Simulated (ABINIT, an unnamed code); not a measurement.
# Converging GW for BaO (Fm-3m) in ABINIT

Aim: raise bands and screening cutoff together for BaO (Fm-3m) and follow gap and time.

Main program and level: ABINIT 10.8.3; PBE and many-body steps on it, plane waves.

The database entry behind the starting cell differs from later determinations by our own check (about 0.7 % short), so it need not match the best structure at ambient conditions.

### 1. Set-up

Symmetry: Fm-3m, No. 225, cubic system. The conventional cell has a = 5.500 Å, b = 5.500 Å, c = 5.500 Å, α = 90.00°, β = 90.00°, γ = 90.00°. Nearest to Ba lie 6 O at 2.75 Å. O has 6 Ba at 2.75 Å nearest. Farther neighbours and most contacts between anions are not listed.

The cell and positions come from the Crystallography Open Database and are kept as given unless a step says otherwise. Spin-orbit coupling is left out unless a step names it.

### 2. Empty states on the mesh, 6×6×6 mesh, 556 bands

This step: ABINIT 10.8.3; DFT, PBE, plane waves, norm-conserving pseudopotentials.

The sums over transitions need many empty states on a uniform mesh; this step solves for them.

run.abi

```
acell 3*1.0 Angstrom
rprim 
  -0.000000000000 2.750000000000 2.750000000000
  2.750000000000 -0.000000000000 2.750000000000
  2.750000000000 2.750000000000 -0.000000000000
ntypat 2
znucl 56 8
natom 2
typat 1 2
xred 
  0.000000000000 0.000000000000 0.000000000000
  0.500000000000 0.500000000000 0.500000000000
pp_dirpath "pseudos"
pseudos "Ba.upf, O.upf"
ecut 36
ngkpt 6 6 6
nshiftk 1
shiftk 0 0 0
kptopt 1
chksymbreak 0
irdden 1
istwfk *1
nband 556
prtvol 0
optdriver 6
gwr_task "HDIAGO"
paral_kgb 0
occopt 1
indata_prefix "in"
outdata_prefix "out"
tmpdata_prefix "tmp"
```

The run is started by

```console
$ OMP_NUM_THREADS=1 mpirun -n 8 abinit run.abi > log
```

Log:

```text
.Version 10.8.3 of ABINIT. v10.8.2 released Aug 2026.

 Symmetries : space group Fm -3 m (#225); Bravais cF (face-center cubic)
[... echo of the input left out ...]
== DATASET  1 ==================================================================
-   mpi_nproc: 8, omp_nthreads: 1 (-1 if OMP is not activated)

--- !DatasetInfo
iteration_state: {dtset: 1, }
dimensions: {natom: 2, nkpt: 16, mband: 556, nsppol: 1, nspinor: 1, nspden: 1, mpw: 2914, }
cutoff_energies: {ecut:  36.0, pawecutdg:  -1.0, }
[...]
Direct band gap semiconductor
 Fundamental gap:     1.938 (eV)
   VBM:     5.775 (eV) at k: [ 5.0000E-01,  5.0000E-01,  0.0000E+00]
   CBM:     7.713 (eV) at k: [ 5.0000E-01,  5.0000E-01,  0.0000E+00]
 Direct gap:         1.938 (eV) at k: [ 5.0000E-01,  5.0000E-01,  0.0000E+00]

== END DATASET(S) ==============================================================
================================================================================

 -outvars: echo values of variables after computation  --------
           etotal      0.0000000000E+00
            nband         556
             nkpt          16
          spgroup         225
 [... the other variables as echoed above ...]

 Calculation completed.
```

It took 34 s on 8 MPI ranks of Intel Xeon Platinum 8488C (Sapphire Rapids), shared host; peak memory 4.3 GiB; 4.6 min of CPU time.

This step gave:

```
gap                                                           : 1.938 eV
k of the valence top                                          : 0.5, 0.5, 0
k of the conduction bottom                                    : 0.5, 0.5, 0
least direct gap                                              : 1.938 eV
k points computed                                             : 16
lowest point of the top converged band, above the valence top : 304.5734 eV
```

On this mesh the gap is 1.938 eV.

The density comes from a self-consistent run that is not shown.

### 3. Screening, 6×6×6 mesh, 75 bands, screening to 133.3 eV

The RPA dielectric matrix is built and inverted for each q.

This step: RPA screening on PBE, plane waves, norm-conserving pseudopotentials.

run.abi: that of step 2 with these lines changed.

```diff
@@ -20,10 +20,11 @@
 chksymbreak 0
-irdden 1
 istwfk *1
-nband 556
-prtvol 0
-optdriver 6
-gwr_task "HDIAGO"
-paral_kgb 0
 occopt 1
+irdwfk 1
+optdriver 3
+nband 75
+ecuteps 4.9
+inclvkb 2
+awtr 1
+symchi 1
 indata_prefix "in"
```

Log:

```text
.Version 10.8.3 of ABINIT. v10.8.2 released Aug 2026.

 Symmetries : space group Fm -3 m (#225); Bravais cF (face-center cubic)
[... echo of the input left out ...]
== DATASET  1 ==================================================================
-   mpi_nproc: 8, omp_nthreads: 1 (-1 if OMP is not activated)

--- !DatasetInfo
iteration_state: {dtset: 1, }
dimensions: {natom: 2, nkpt: 16, mband: 75, nsppol: 1, nspinor: 1, nspden: 1, mpw: 2914, }
cutoff_energies: {ecut:  36.0, pawecutdg:  -1.0, }
electrons: {nelect:   1.60000000E+01, charge:   0.00000000E+00, occopt:   1.00000000E+00, tsmear:   1.00000000E-02, }

 SCREENING: Calculation of the susceptibility and dielectric matrices

 Based on a program developped by R.W. Godby, V. Olevano, G. Onida, and L. Reining.
 Incorporated in ABINIT by V. Olevano, G.-M. Rignanese, and M. Torrent.
.Using double precision arithmetic ; gwpc =  8

[... cell and pseudopotentials left out ...]
--------------------------------------------------------------------------------

 ==== K-mesh for the wavefunctions ====
 Number of points in the irreducible wedge :    16
[... list of points left out ...]
 Together with 48 symmetry operations and time-reversal symmetry
 yields   216 points in the full Brillouin Zone.

 ==== Q-mesh for the screening function ====
 Number of points in the irreducible wedge :    16
[... list of points left out ...]
 Together with 48 symmetry operations and time-reversal symmetry
 yields   216 points in the full Brillouin Zone.

 setmesh: FFT mesh size selected  =    27x   27x   27
          total number of points  =        19683

 vcoul_init : cutoff-mode = AUXILIARY_FUNCTION
 q-points for optical limit:   1
     1)      0.000010    0.000020    0.000030

- screening: taking advantage of time-reversal symmetry
- Maximum band index for partially occupied states nbvw = 8
- Remaining bands to be divided among processors   nbcw = 67
- Number of bands treated by each node ~8

 Number of electrons calculated from density =   16.0000; Expected =   16.0000
 average of density, n =  0.057003
 r_s =    1.6119
 omega_plasma =   23.0305 [eV]

 calculating chi0 at frequencies [eV] :
  1    0.000000E+00    0.000000E+00
  2    0.000000E+00    2.303049E+01

--------------------------------------------------------------------------------
  q-point number  1        q = ( 0.000000, 0.000000, 0.000000) [r.l.u.]
--------------------------------------------------------------------------------
[... chi0 elements left out ...]
 For q-point:  0.000010 0.000020 0.000030
  dielectric constant =   4.0183
  dielectric constant without local fields =   4.4900

  Average fulfillment of the sum rule on Im[epsilon] for q-point    1 :     75.07  [%]
[... wings left out ...]
  q-point number  2        q = ( 0.166667, 0.000000, 0.000000) [r.l.u.]
--------------------------------------------------------------------------------
[... chi0 elements left out ...]
  Average fulfillment of the sum rule on Im[epsilon] for q-point    2 :     92.54  [%]

 [... 14 further q-points ...]
```

It took 36 s on 8 MPI ranks; peak memory 1.6 GiB; 4.8 min of CPU time.

This step gave:

```
ε∞ with local fields, on this mesh, along the program's q direction : 4.018
the same without local fields                                       : 4.49
plasma frequency                                                    : 23.03 eV
plane waves in the screening matrix                                 : 137
```

Local fields lower ε∞ by 11 %.

### 4. 75 bands, 133.3 eV

The self-energy is evaluated for the states that the input lists, and the levels follow from it, in one-shot runs by the linearised quasiparticle equation.

This step: G0W0 on PBE, plane waves, norm-conserving pseudopotentials.

run.abi: that of step 3 with these lines changed.

```diff
@@ -23,8 +23,17 @@
 irdwfk 1
-optdriver 3
+optdriver 4
 nband 75
+gwcalctyp 0
+ecutsigx 36
+symsigma 1
+nkptgw 2
+kptgw 
+  0.5000000000 0.5000000000 0.0000000000
+  0.0000000000 0.0000000000 0.0000000000
+bdgw 
+  6 10
+  6 12
 ecuteps 4.9
-inclvkb 2
-awtr 1
-symchi 1
+irdscr 1
+ppmodel 1
 indata_prefix "in"
```

Log:

```text
.Version 10.8.3 of ABINIT. v10.8.2 released Aug 2026.

 Symmetries : space group Fm -3 m (#225); Bravais cF (face-center cubic)
[... echo of the input left out ...]
== DATASET  1 ==================================================================
-   mpi_nproc: 8, omp_nthreads: 1 (-1 if OMP is not activated)

--- !DatasetInfo
iteration_state: {dtset: 1, }
dimensions: {natom: 2, nkpt: 16, mband: 75, nsppol: 1, nspinor: 1, nspden: 1, mpw: 2914, }
cutoff_energies: {ecut:  36.0, pawecutdg:  -1.0, }
electrons: {nelect:   1.60000000E+01, charge:   0.00000000E+00, occopt:   1.00000000E+00, tsmear:   1.00000000E-02, }

 SIGMA: Calculation of the GW corrections

 Based on a program developped by R.W. Godby, V. Olevano, G. Onida, and L. Reining.
 Incorporated in ABINIT by V. Olevano, G.-M. Rignanese, and M. Torrent.
.Using double precision arithmetic ; gwpc =  8

[... cell and pseudopotentials left out ...]
--------------------------------------------------------------------------------

 ==== K-mesh for the wavefunctions ====
 Number of points in the irreducible wedge :    16
[... list of points left out ...]
 Together with 48 symmetry operations and time-reversal symmetry
 yields   216 points in the full Brillouin Zone.

 ==== Q-mesh for screening function ====
 Number of points in the irreducible wedge :    16
[... list of points left out ...]
 Together with 48 symmetry operations and time-reversal symmetry
 yields   216 points in the full Brillouin Zone.

 vcoul_init : cutoff-mode = AUXILIARY_FUNCTION
 q-points for optical limit:   1
     1)      0.000010    0.000020    0.000030
 setmesh: FFT mesh size selected  =    40x   40x   40
          total number of points  =        64000

 Number of electrons calculated from density =   16.0000; Expected =   16.0000
 average of density, n =  0.057003
 r_s =    1.6119
 omega_plasma =   23.0305 [eV]

 === KS Band Gaps ===
  >>>> For spin  1
   Minimum direct gap =   1.9384 [eV], located at k-point      :   0.5000  0.5000  0.0000
   Fundamental gap    =   1.9384 [eV], Top of valence bands at :   0.5000  0.5000  0.0000
                                       Bottom of conduction at :   0.5000  0.5000  0.0000
 SIGMA fundamental parameters:
 PLASMON POLE MODEL  1
 number of plane-waves for SigmaX                 2891
 number of plane-waves for SigmaC and W            137
 number of plane-waves for wavefunctions          2891
 number of bands                                    75
 number of independent spin polarizations            1
 number of spinorial components                      1
 number of k-points in IBZ                          16
 number of q-points in IBZ                          16
 number of symmetry operations                      48
 number of k-points in BZ                          216
 number of q-points in BZ                          216
 number of frequencies for dSigma/dE                 9
 frequency step for dSigma/dE [eV]                0.25
 number of omega for Sigma on real axis              0
 max omega for Sigma on real axis  [eV]           0.00
 zcut for avoiding poles [eV]                     0.10

 EPSILON^-1 parameters (SCR file):
 dimension of the eps^-1 matrix on file            137
 dimension of the eps^-1 matrix used               137
 number of plane-waves for wavefunctions          2891
 number of bands                                    75
 number of q-points in IBZ                          16
 number of frequencies                               2
 number of real frequencies                          1
 number of imag frequencies                          1

 matrix elements of self-energy operator (all in [eV])

 Perturbative Calculation

--- !SelfEnergy_ee
iteration_state: {dtset: 1, }
kpoint     : [   0.500,    0.500,    0.000, ]
spin       : 1
KS_gap     :    1.938
QP_gap     :    2.841
Delta_QP_KS:    0.903
data: !SigmaeeData |
     Band     E0 <VxcDFT>   SigX SigC(E0)      Z dSigC/dE  Sig(E)    E-E0       E
        6   5.561 -18.624 -23.592   4.386   0.769  -0.301 -19.072  -0.448   5.113
        7   5.561 -18.624 -23.592   4.386   0.769  -0.301 -19.072  -0.448   5.113
        8   5.775 -18.633 -23.439   4.224   0.773  -0.293 -19.083  -0.450   5.325
        9   7.713  -8.673  -4.540  -3.598   0.847  -0.180  -8.220   0.453   8.166
       10  11.860 -11.623  -6.729  -3.835   0.836  -0.196 -10.738   0.885  12.745

--- !SelfEnergy_ee
iteration_state: {dtset: 1, }
kpoint     : [   0.000,    0.000,    0.000, ]
spin       : 1
KS_gap     :    4.097
QP_gap     :    5.000
Delta_QP_KS:    0.903
data: !SigmaeeData |
     Band     E0 <VxcDFT>   SigX SigC(E0)      Z dSigC/dE  Sig(E)    E-E0       E
        6   5.336 -18.452 -23.582   4.510   0.765  -0.306 -18.926  -0.475   4.861
[...]
10  10.476  -9.827  -4.987  -3.925   0.842  -0.188  -9.057   0.769  11.245
       11  10.476  -9.827  -4.987  -3.925   0.842  -0.188  -9.057   0.769  11.245
       12  10.476  -9.827  -4.987  -3.925   0.842  -0.188  -9.057   0.769  11.245

== END DATASET(S) ==============================================================
================================================================================

 -outvars: echo values of variables after computation  --------
           etotal      0.0000000000E+00
            nband          75
             nkpt          16
          spgroup         225
 [... the other variables as echoed above ...]

 Calculation completed.
```

It took 5.6 s on 8 MPI ranks; peak memory 1.2 GiB.

Numbers from this step:

```yaml
g0w0_gap_on_the_points_computed: 2.841 eV
starting_gap_on_the_mesh: 1.938 eV
k_of_the_valence_top: 0.5, 0.5, 0
k_of_the_conduction_bottom: 0.5, 0.5, 0
z_at_the_valence_top: 0.773
z_at_the_conduction_bottom: 0.847
least_direct_g0w0_gap_on_the_computed_points: 2.841 eV
```

The gap on the mesh goes from 1.94 eV to 2.84 eV, a correction of +0.90 eV.

### 5. Screening, 6×6×6 mesh, 228 bands, screening to 247.6 eV

This step: RPA screening on PBE, plane waves, norm-conserving pseudopotentials.

run.abi: that of step 4 with these lines changed.

```diff
@@ -23,17 +23,8 @@
 irdwfk 1
-optdriver 4
-nband 75
-gwcalctyp 0
-ecutsigx 36
-symsigma 1
-nkptgw 2
-kptgw 
-  0.5000000000 0.5000000000 0.0000000000
-  0.0000000000 0.0000000000 0.0000000000
-bdgw 
-  6 10
-  6 12
-ecuteps 4.9
-irdscr 1
-ppmodel 1
+optdriver 3
+nband 228
+ecuteps 9.1
+inclvkb 2
+awtr 1
+symchi 1
 indata_prefix "in"
```

Log:

```text
.Version 10.8.3 of ABINIT. v10.8.2 released Aug 2026.

 Symmetries : space group Fm -3 m (#225); Bravais cF (face-center cubic)
[... echo of the input left out ...]
== DATASET  1 ==================================================================
-   mpi_nproc: 8, omp_nthreads: 1 (-1 if OMP is not activated)

--- !DatasetInfo
iteration_state: {dtset: 1, }
dimensions: {natom: 2, nkpt: 16, mband: 228, nsppol: 1, nspinor: 1, nspden: 1, mpw: 2914, }
cutoff_energies: {ecut:  36.0, pawecutdg:  -1.0, }
electrons: {nelect:   1.60000000E+01, charge:   0.00000000E+00, occopt:   1.00000000E+00, tsmear:   1.00000000E-02, }

 SCREENING: Calculation of the susceptibility and dielectric matrices

 Based on a program developped by R.W. Godby, V. Olevano, G. Onida, and L. Reining.
 Incorporated in ABINIT by V. Olevano, G.-M. Rignanese, and M. Torrent.
.Using double precision arithmetic ; gwpc =  8

[... cell and pseudopotentials left out ...]
--------------------------------------------------------------------------------

 ==== K-mesh for the wavefunctions ====
 Number of points in the irreducible wedge :    16
[... list of points left out ...]
 Together with 48 symmetry operations and time-reversal symmetry
 yields   216 points in the full Brillouin Zone.

 ==== Q-mesh for the screening function ====
 Number of points in the irreducible wedge :    16
[... list of points left out ...]
 Together with 48 symmetry operations and time-reversal symmetry
 yields   216 points in the full Brillouin Zone.

 setmesh: FFT mesh size selected  =    30x   30x   30
          total number of points  =        27000

 vcoul_init : cutoff-mode = AUXILIARY_FUNCTION
 q-points for optical limit:   1
     1)      0.000010    0.000020    0.000030

- screening: taking advantage of time-reversal symmetry
- Maximum band index for partially occupied states nbvw = 8
- Remaining bands to be divided among processors   nbcw = 220
- Number of bands treated by each node ~27

 Number of electrons calculated from density =   16.0000; Expected =   16.0000
 average of density, n =  0.057003
 r_s =    1.6119
 omega_plasma =   23.0305 [eV]

 calculating chi0 at frequencies [eV] :
  1    0.000000E+00    0.000000E+00
  2    0.000000E+00    2.303049E+01

--------------------------------------------------------------------------------
  q-point number  1        q = ( 0.000000, 0.000000, 0.000000) [r.l.u.]
--------------------------------------------------------------------------------
[... chi0 elements left out ...]
 For q-point:  0.000010 0.000020 0.000030
  dielectric constant =   4.0133
  dielectric constant without local fields =   4.4939

  Average fulfillment of the sum rule on Im[epsilon] for q-point    1 :     94.31  [%]
[... wings left out ...]
  q-point number  2        q = ( 0.166667, 0.000000, 0.000000) [r.l.u.]
--------------------------------------------------------------------------------
[... chi0 elements left out ...]
  Average fulfillment of the sum rule on Im[epsilon] for q-point    2 :    102.24  [%]

 [... 14 further q-points ...]
```

Wall time 2.9 min (8 MPI ranks); peak memory 3.3 GiB; 23 min of CPU time.

This step gave:

| Item | Value |
| --- | --- |
| ε∞ with local fields, on this mesh, along the program's q direction | 4.013 |
| the same without local fields | 4.494 |
| plasma frequency | 23.03 eV |
| plane waves in the screening matrix | 339 |

(Continued in part 2 of 2.)

[Paths, hosts, dates, memory and timing lines, banners, echoed tables and standing remarks are left out of the program output.]

[Logs are printed without paths, hosts, clocks, repeated set-up lines and the standing remarks that a program may print on its own settings, such as how far it seeks lower states.]

[Runs of the session that timed out or met a known fault of the program may be left out.]

[Hosts, paths, dates, database ids (printed as entryN), source tags and the programs' standing remarks are cut or masked in the printed files.]

[G0W0 gaps are taken among the corrected bands and points alone; a level outside them can change the order at an edge.]

[Where the unnamed code stands beside ABINIT at settings called matched, ABINIT's density can come from a denser mesh and the files from another edition; pairs whose starting gaps differed by over 0.03 eV were left out, so agreement reads better than it is.]
